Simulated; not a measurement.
# Quasi-harmonic thermodynamics of Ge (Germanium, Fd-3m)

Wanted: α(T), C_P(T) and B(T) of Germanium in the quasi-harmonic approximation.

What experiment has found for this phase:
- volume expansion coefficient 16.2 1e-6/K, heat capacity C_P per formula unit 23.3 J/mol/K and bulk modulus 78 GPa near room temperature (given in “High-Throughput Prediction of Finite-Temperature Properties using the Quasi-Harmonic Approximation”, 2016, arXiv:1603.06924)

Calculated with an electronic-structure code; DFT PBEsol, scalar-relativistic, plane waves, PAW, in the first sound run; inputs show where later runs differ.

Most raw output is cut from this account.

## (1) Set-up

The structure is cubic, space group Fd-3m (No. 227). Conventional cell: a = 5.658 Å, b = 5.658 Å, c = 5.658 Å, α = 90.00°, β = 90.00°, γ = 90.00°. Nearest to Ge lie 4 Ge at 2.45 Å.

## (2) Probe on a coarse mesh

A cheap single point shows whether the cell is a metal or an insulator and how far it is from rest; that sets the k-mesh and the occupations of what follows.

The input, input.yaml:

```yaml
crystal:
  lattice:
    - [0.0, 2.82891, 2.82891]
    - [2.82891, 0.0, 2.82891]
    - [2.82891, 2.82891, 0.0]
  atoms:
    - { symbol: Ge, position: [0.0, 0.0, 0.0] }
    - { symbol: Ge, position: [0.25, 0.25, 0.25] }
kpoints:
  mp_grid: { grid: [6, 6, 6] }
hamiltonian:
  xc: pbesol
scf:
  occupations: { method: gaussian, width: 0.1 }
  lower_state_search: "off"
output:
  forces: true
  stress: true
  eigenvalues: true
```

Started as:

```bash
> dft run input.yaml --threads 8 --pin off --max-ram 16384MiB --backend cpu --events-out ev --progress --plain --runs-dir out
```

Elapsed: 0.9 s, on 8 threads of Arm Neoverse V1, shared host; peak memory 0.3 GiB.

This step gave:

| Property | Result |
| --- | --- |
| pressure | 0.7185 GPa |
| volume per atom | 22.64 Å³/atom |
| gap on the k-mesh | 0 eV |

The start is under 0.72 GPa at this level and looks like a metal on this mesh.

## (3) Relaxation

Phonons are second derivatives about a minimum, so cell and atoms are relaxed first, inside the symmetry of the start.

input.yaml, the sections that differ from step 2:

```yaml
kpoints:
  mp_grid: { grid: [14, 14, 14] }
output:
  forces: true
  stress: true
  eigenvalues: true
  write_density: true
  write_potential: true
  elf: true
  volumetric_format: npy
relax:
  adjacent_minimum: "off"
  f_tol: 0.005
  max_steps: 80
  cell: { stress_tol: 0.05 }
# crystal, hamiltonian, scf: as in step 2
```

The job ended after 3.2 s (8 threads; peak memory 0.44 GiB; 21 s of CPU time).

The steps of the relaxation:

```
step  energy less that of the first step (eV)  largest force component (eV/Å)  pressure (GPa)  volume (Å³)
   1                                   0.0000                          0.0000            0.65        45.28
   2                                  -0.0008                          0.0000            0.12        45.63
   3                                  -0.0008                          0.0000            0.00        45.71
  4*                                  -0.0009                          0.0000            0.00        45.71
```

Relaxation steps marked * repeat the geometry before them on a plane-wave basis chosen anew for their cell, so energy and pressure can jump there.

The run keeps the 48 symmetry operations that it works with, so distortions that break them were not tested.

```
conventional cell, symmetrised  before  after  change
                         a (Å)   5.658  5.676  +0.3 %
                         b (Å)   5.658  5.676  +0.3 %
                         c (Å)   5.658  5.676  +0.3 %
              volume (Å³/atom)   22.64  22.86  +1.0 %
```

Final coordinates:

```
Ge
1.0
     0.00000    2.83788    2.83788
     2.83788    0.00000    2.83788
     2.83788    2.83788    0.00000
Ge
2
Direct
  0.00000 0.00000 0.00000
  0.25000 0.25000 0.25000
```

This step gave:

| Item | Value |
| --- | --- |
| pressure | 0.002389 GPa |
| volume per atom | 22.86 Å³/atom |

Valence density in the ac plane of a cell with a along [110], b along [-110] and c along [001] of the cube at fractional y = 0.000, with atoms of Ge within 0.2 Å of it. It is the smooth field of the valence electrons, not physical close to the nuclei.

Ten steps, logarithmic in the rise over the least value, from '_' (0 e/Å³) to '@' (41 e/Å³), each cell a mean:
```
__________..____________________..__________
________..::::..______________..::::..______
______..==##**::..__________..==##**::..____
____..::**@@%%--..________..::**@@%%--..____
......::==##**::............::==##**::......
--::....::::::....::----::....::::::....::--
%%++::............--##%%++::............--##
@@**::..________..--%%@@**::..________..--%%
**--..__________..::++**--..__________..::++
::..______________....::..______________....
____________________________________________
____________________________________________
____________________________________________
____________________________________________
____________________________________________
```
Columns run along a (8.0 Å), rows up along c (5.7 Å), edges of the conventional cell, whose origin can differ from the input's. Atoms in or near the plane, at fractional coordinates: Ge at (0.00, 0.50), Ge at (0.50, 0.50), Ge at (0.25, 0.75), Ge at (0.75, 0.75).

ELF in the ac plane of a cell with a along [110], b along [-110] and c along [001] of the cube at fractional y = 0.000, with atoms of Ge within 0.2 Å of it. It is the smooth field of the valence electrons, not physical close to the nuclei.

Values, 8 rows by 16 columns, each cell a mean:
```
0.04 0.15 0.34 0.40 0.40 0.37 0.22 0.06 0.04 0.15 0.34 0.40 0.40 0.37 0.22 0.06
0.26 0.42 0.38 0.14 0.09 0.30 0.43 0.30 0.26 0.42 0.38 0.14 0.09 0.30 0.43 0.30
0.43 0.62 0.54 0.22 0.16 0.44 0.66 0.48 0.43 0.62 0.54 0.22 0.16 0.44 0.66 0.48
0.12 0.37 0.62 0.50 0.45 0.63 0.48 0.15 0.12 0.37 0.62 0.50 0.45 0.63 0.48 0.15
0.16 0.33 0.38 0.21 0.17 0.34 0.36 0.20 0.16 0.33 0.38 0.21 0.17 0.34 0.36 0.20
0.41 0.34 0.16 0.04 0.03 0.11 0.29 0.39 0.41 0.34 0.16 0.04 0.03 0.11 0.29 0.39
0.14 0.08 0.04 0.03 0.03 0.03 0.07 0.13 0.14 0.08 0.04 0.03 0.03 0.03 0.07 0.13
0.02 0.03 0.10 0.19 0.21 0.13 0.05 0.02 0.02 0.03 0.10 0.19 0.21 0.13 0.05 0.02
```
Columns run along a (8.0 Å), rows up along c (5.7 Å), edges of the conventional cell, whose origin can differ from the input's. Atoms in or near the plane, at fractional coordinates: Ge at (0.00, 0.50), Ge at (0.50, 0.50), Ge at (0.25, 0.75), Ge at (0.75, 0.75).

Electrostatic potential energy in the ac plane of a cell with a along [110], b along [-110] and c along [001] of the cube at fractional y = 0.000, with atoms of Ge within 0.2 Å of it. With pseudopotentials it is smooth inside the atoms' cores, unlike the true potential.

Values in eV, 8 rows by 16 columns, each cell a mean:
```
 12  11   7  -1  -3   4  10  11  12  11   7  -1  -3   4  10  11
 10   8  -7 -28 -30 -16   6  10  10   8  -7 -28 -30 -16   6  10
 -3   3  -5 -24 -26 -12   3  -1  -3   3  -5 -24 -26 -12   3  -1
-30 -16   4   4   3   5  -8 -28 -30 -16   4   4   3   5  -8 -28
-26 -12   7  11  11   9  -4 -24 -26 -12   7  11  11   9  -4 -24
  3   7  10  12  12  11   9   4   3   7  10  12  12  11   9   4
 11  11  12  12  12  12  11  11  11  11  12  12  12  12  11  11
 12  12  11  11  11  11  12  12  12  12  11  11  11  11  12  12
```
Columns run along a (8.0 Å; values clipped at the 3rd and 97th percentile), rows up along c (5.7 Å), edges of the conventional cell, whose origin can differ from the input's. Atoms in or near the plane, at fractional coordinates: Ge at (0.00, 0.50), Ge at (0.50, 0.50), Ge at (0.25, 0.75), Ge at (0.75, 0.75).

The relaxation ends with a pressure of 0.00 GPa.

## (4) Tight relaxation

The thresholds are tightened for a last relaxation ahead of the phonons, and where mesh or smearing change with them the cell follows.

The input, input.yaml:

```yaml
crystal:
  lattice:
    - [0.0, 2.8378823604, 2.8378823604]
    - [2.8378823604, 0.0, 2.8378823604]
    - [2.8378823604, 2.8378823604, 0.0]
  atoms:
    - { symbol: Ge, position: [0.0, 0.0, 0.0] }
    - { symbol: Ge, position: [0.25, 0.25, 0.25] }
kpoints:
  mp_grid: { grid: [16, 16, 16] }
hamiltonian:
  xc: pbesol
scf:
  occupations: { method: methfessel_paxton, width: 0.2 }
  lower_state_search: "off"
output:
  forces: true
  stress: true
  eigenvalues: true
relax:
  adjacent_minimum: "off"
  f_tol: 0.001
  max_steps: 60
  cell: { stress_tol: 0.01 }
```

The job ended after 2.6 s (8 threads; peak memory 0.45 GiB; 16 s of CPU time).

Little changed from the start: no atom moved by 0.005 Å and no cell edge by 0.1 %.

This step gave:

```
pressure : 0.001879 GPa
```

The residual pressure is 0.0019 GPa, small enough for phonons.

## (5) Phonons on strained cells, functional PBEsol

The study relaxes the crystal at several strains, solves the phonons on some of them and minimises the free energy at each temperature (static energy, vibrations, the electrons in a metal, and PV under a set pressure); the q-mesh sets how far the force constants reach.

input.yaml, the sections that differ from step 4:

```yaml
output:
  eigenvalues: true
phonons:
  method: dfpt
  qmesh: [4, 4, 4]
  temperatures: { t_max: 1200.0, t_step: 50 }
  thermal_expansion: {}
# crystal, kpoints, hamiltonian, scf: as in step 4
# relax: removed
```

It took 25 min on 8 threads; peak memory 8.6 GiB; 3.2 h of CPU time.

Numbers from this step:

```
pressure                                         : 0.003155 GPa
volume expansion coefficient at 298 K            : 20.24 1e-6/K
C_P at 298 K                                     : 23.25 J/mol-atom/K
entropy at 298 K                                 : 32.56 J/mol-atom/K
isothermal bulk modulus at 298 K                 : 64.22 GPa
Grüneisen parameter at 298 K                     : 0.7790
volume at 298 K                                  : 23.03 Å³/atom
principal linear expansion coefficients at 298 K : 6.747, 6.747, 6.747 1e-6/K
```

Strained cells of the study; zero-point energy where phonons were solved; the pressures are stresses at a fixed cutoff and can carry an offset from the finite basis. Expansion cells, by row:

```
cell  |a| (Å)  |b| (Å)  |c| (Å)  V (Å³/atom)  E - E_lowest (meV/atom)  pressure, compression positive (GPa)  gap (eV)  zero-point energy (meV/atom)
   1    4.013    4.013    4.013        22.86                        0                                -0.019  5.33e-15                             -
   2    4.045    4.045    4.045        23.41                    2.669                                -1.537  3.55e-15                             -
   3    3.982    3.982    3.982        22.32                    2.807                                 1.678     0.114                             -
   4    4.014    4.014    4.014        22.86                        0                                -0.039  3.55e-15                         34.17
   5    4.034    4.034    4.034        23.21                    1.094                                -1.009  5.33e-15                          33.6
   6    4.049    4.049    4.049        23.46                    3.202                                -1.675         -                         33.19
   7    4.066    4.066    4.066        23.77                    7.076                                -2.417         -                          32.7
   8    3.974    3.974    3.974        22.19                     4.33                                 2.114    0.1665                             -
   9    3.994    3.994    3.994        22.52                     1.05                                 0.999   0.02959                             -
  10    4.093    4.093    4.093        24.23                    15.57                                -3.442         -                             -
```

Quasi-harmonic; a, b, c are the run's own cell vectors. Expansion, by row:

```csv
T (K),a (Å),b (Å),c (Å),alpha (deg),beta (deg),gamma (deg),cell volume (Å³/cell),alpha_a (1e-6/K),alpha_b (1e-6/K),alpha_c (1e-6/K),alpha_V (1e-6/K),C_P (J/mol-atom/K),C_V (J/mol-atom/K),S (J/mol-atom/K),B_T (GPa),B_S (GPa),Grueneisen,extrapolation,fit error (1e-6/K)
0,4.019,4.019,4.019,60,60,60,45.9,0,0,0,0,0,0,0,66.34,66.34,-,0,0
50,4.019,4.019,4.019,60,60,60,45.9,0.13,0.13,0.13,0.38,6.862,6.862,3.745,66.28,66.28,0.051,0,0
100,4.019,4.019,4.019,60,60,60,45.9,2.71,2.71,2.71,8.13,14.53,14.52,11,66.02,66.05,0.511,0,0
150,4.02,4.02,4.02,60,60,60,45.93,4.64,4.64,4.64,13.93,18.98,18.95,17.83,65.62,65.71,0.667,0,0
200,4.021,4.021,4.021,60,60,60,45.97,5.71,5.71,5.71,17.14,21.26,21.21,23.64,65.17,65.33,0.729,0,0
250,4.022,4.022,4.022,60,60,60,46.01,6.34,6.34,6.34,19.03,22.52,22.43,28.53,64.69,64.93,0.76,0,0.01
298.1,4.023,4.023,4.023,60,60,60,46.05,6.75,6.75,6.75,20.24,23.25,23.14,32.56,64.22,64.52,0.779,0,0.01
300,4.023,4.023,4.023,60,60,60,46.05,6.76,6.76,6.76,20.28,23.27,23.16,32.71,64.2,64.51,0.78,0,0.01
350,4.025,4.025,4.025,60,60,60,46.1,7.06,7.06,7.06,21.18,23.76,23.62,36.34,63.71,64.08,0.793,0,0.01
400,4.026,4.026,4.026,60,60,60,46.15,7.29,7.29,7.29,21.88,24.1,23.93,39.53,63.21,63.65,0.803,0,0.01
450,4.028,4.028,4.028,60,60,60,46.2,7.49,7.49,7.49,22.47,24.34,24.14,42.38,62.7,63.22,0.812,0,0.01
500,4.029,4.029,4.029,60,60,60,46.25,7.66,7.66,7.66,22.97,24.53,24.31,44.96,62.2,62.79,0.819,0,0.01
550,4.031,4.031,4.031,60,60,60,46.31,7.81,7.81,7.81,23.43,24.69,24.43,47.3,61.7,62.35,0.825,0,0.01
600,4.032,4.032,4.032,60,60,60,46.36,7.95,7.95,7.95,23.86,24.81,24.52,49.46,61.19,61.92,0.831,0,0.01
650,4.034,4.034,4.034,60,60,60,46.42,8.09,8.09,8.09,24.26,24.92,24.6,51.45,60.68,61.48,0.836,0,0.01
700,4.036,4.036,4.036,60,60,60,46.48,8.22,8.22,8.22,24.65,25.02,24.66,53.3,60.17,61.05,0.842,0,0.01
750,4.037,4.037,4.037,60,60,60,46.53,8.34,8.34,8.34,25.03,25.11,24.72,55.03,59.67,60.61,0.846,0,0.01
800,4.039,4.039,4.039,60,60,60,46.59,8.47,8.47,8.47,25.4,25.19,24.76,56.65,59.16,60.18,0.851,0,0.01
850,4.041,4.041,4.041,60,60,60,46.65,8.59,8.59,8.59,25.76,25.27,24.81,58.18,58.65,59.75,0.856,0,0.01
900,4.042,4.042,4.042,60,60,60,46.71,8.71,8.71,8.71,26.13,25.35,24.84,59.63,58.14,59.31,0.86,0,0.01
950,4.044,4.044,4.044,60,60,60,46.77,8.83,8.83,8.83,26.5,25.42,24.88,61,57.62,58.88,0.864,0,0.01
1000,4.046,4.046,4.046,60,60,60,46.84,8.95,8.95,8.95,26.86,25.49,24.91,62.31,57.11,58.44,0.869,0,0.01
1050,4.048,4.048,4.048,60,60,60,46.9,9.08,9.08,9.08,27.23,25.57,24.94,63.55,56.6,58.01,0.873,0,0.02
1100,4.05,4.05,4.05,60,60,60,46.96,9.2,9.2,9.2,27.61,25.64,24.97,64.74,56.08,57.58,0.877,0,0.02
1150,4.052,4.052,4.052,60,60,60,47.03,9.33,9.33,9.33,27.98,25.71,25,65.89,55.57,57.14,0.881,0,0.03
1200,4.054,4.054,4.054,60,60,60,47.1,9.46,9.46,9.46,28.37,25.79,25.04,66.98,55.05,56.71,0.885,0,0.04
```

Expansion coefficient against temperature; values in 1e-6/K:

| temperature (K) | volume | principal 1 |
| --- | --- | --- |
| 0 | 0 | 0 |
| 50 | 0.38 | 0.13 |
| 100 | 8.13 | 2.71 |
| 150 | 13.9 | 4.64 |
| 200 | 17.1 | 5.71 |
| 250 | 19.0 | 6.34 |
| 298 | 20.2 | 6.75 |
| 300 | 20.3 | 6.76 |
| 350 | 21.2 | 7.06 |
| 400 | 21.9 | 7.29 |
| 450 | 22.5 | 7.49 |
| 500 | 23.0 | 7.66 |
| 550 | 23.4 | 7.81 |
| 600 | 23.9 | 7.95 |
| 650 | 24.3 | 8.09 |
| 700 | 24.6 | 8.22 |
| 750 | 25.0 | 8.34 |
| 800 | 25.4 | 8.47 |
| 850 | 25.8 | 8.59 |
| 900 | 26.1 | 8.71 |
| 950 | 26.5 | 8.83 |
| 1000 | 26.9 | 8.95 |
| 1050 | 27.2 | 9.08 |
| 1100 | 27.6 | 9.2 |
| 1150 | 28.0 | 9.33 |
| 1200 | 28.4 | 9.46 |

At 298 K the volume expansion is 20.2 × 10⁻⁶/K and B_T is 64.2 GPa. The program raised the cutoff to 487.2 eV by itself: with no cutoff typed, the study takes about 1.16 times the default for its relaxations and scales it with the volume for the phonons.

## (6) A new level, relaxed again

The functional, the potentials or the cutoff change, so the crystal is relaxed again at the new setting.

This step: DFT PBE+D3(BJ), scalar-relativistic, plane waves, PAW.

input.yaml, the sections that differ from step 5:

```yaml
hamiltonian:
  xc: pbe
  dispersion: d3bj
output:
  forces: true
  stress: true
  eigenvalues: true
relax:
  adjacent_minimum: "off"
  f_tol: 0.001
  max_steps: 60
  cell: { stress_tol: 0.01 }
# crystal, kpoints, scf: as in step 5
# phonons: removed
```

Total energies of two functionals don't compare.

Wall time 4.1 s (8 threads); peak memory 0.47 GiB; 28 s of CPU time.

The steps of the relaxation:

```csv
step,energy less that of the first step (eV),largest force component (eV/Å),pressure (GPa),volume (Å³)
1,0.0000,0.0000,0.83,45.71
2,-0.0014,0.0000,0.16,46.17
3,-0.0014,0.0000,0.00,46.29
4*,-0.0015,0.0000,0.01,46.29
```

Relaxation steps marked * repeat the geometry before them on a plane-wave basis chosen anew for their cell, so energy and pressure can jump there.

The run keeps the 48 symmetry operations that it works with, so distortions that break them were not tested.

```csv
"conventional cell, symmetrised",before,after,change
a (Å),5.676,5.700,+0.4 %
b (Å),5.676,5.700,+0.4 %
c (Å),5.676,5.700,+0.4 %
volume (Å³/atom),22.86,23.14,+1.3 %
```

Final coordinates:

```
Ge
1.0
     0.00000    2.84982    2.84982
     2.84982    0.00000    2.84982
     2.84982    2.84982    0.00000
Ge
2
Direct
  0.00000 0.00000 0.00000
  0.25000 0.25000 0.25000
```

Numbers from this step:

| Item | Value |
| --- | --- |
| pressure | 0.005243 GPa |
| volume per atom | 23.14 Å³/atom |

The residual pressure is 0.0052 GPa, small enough for phonons.

[end of part 1 of 2]

[Logs are printed without paths, hosts, clocks, repeated set-up lines and the standing remarks that a program may print on its own settings, such as how far it seeks lower states.]

[Hosts, paths, dates, database ids (printed as entryN), source tags and the programs' standing remarks are cut or masked in the printed files.]

[A step with changed settings may run another functional than the one named; its input shows which.]

[Pressures of single members of a volume series are the stress at the run's cutoff; with an incomplete basis they can lie off −dE/dV of the same runs, and they are not shown converged.]
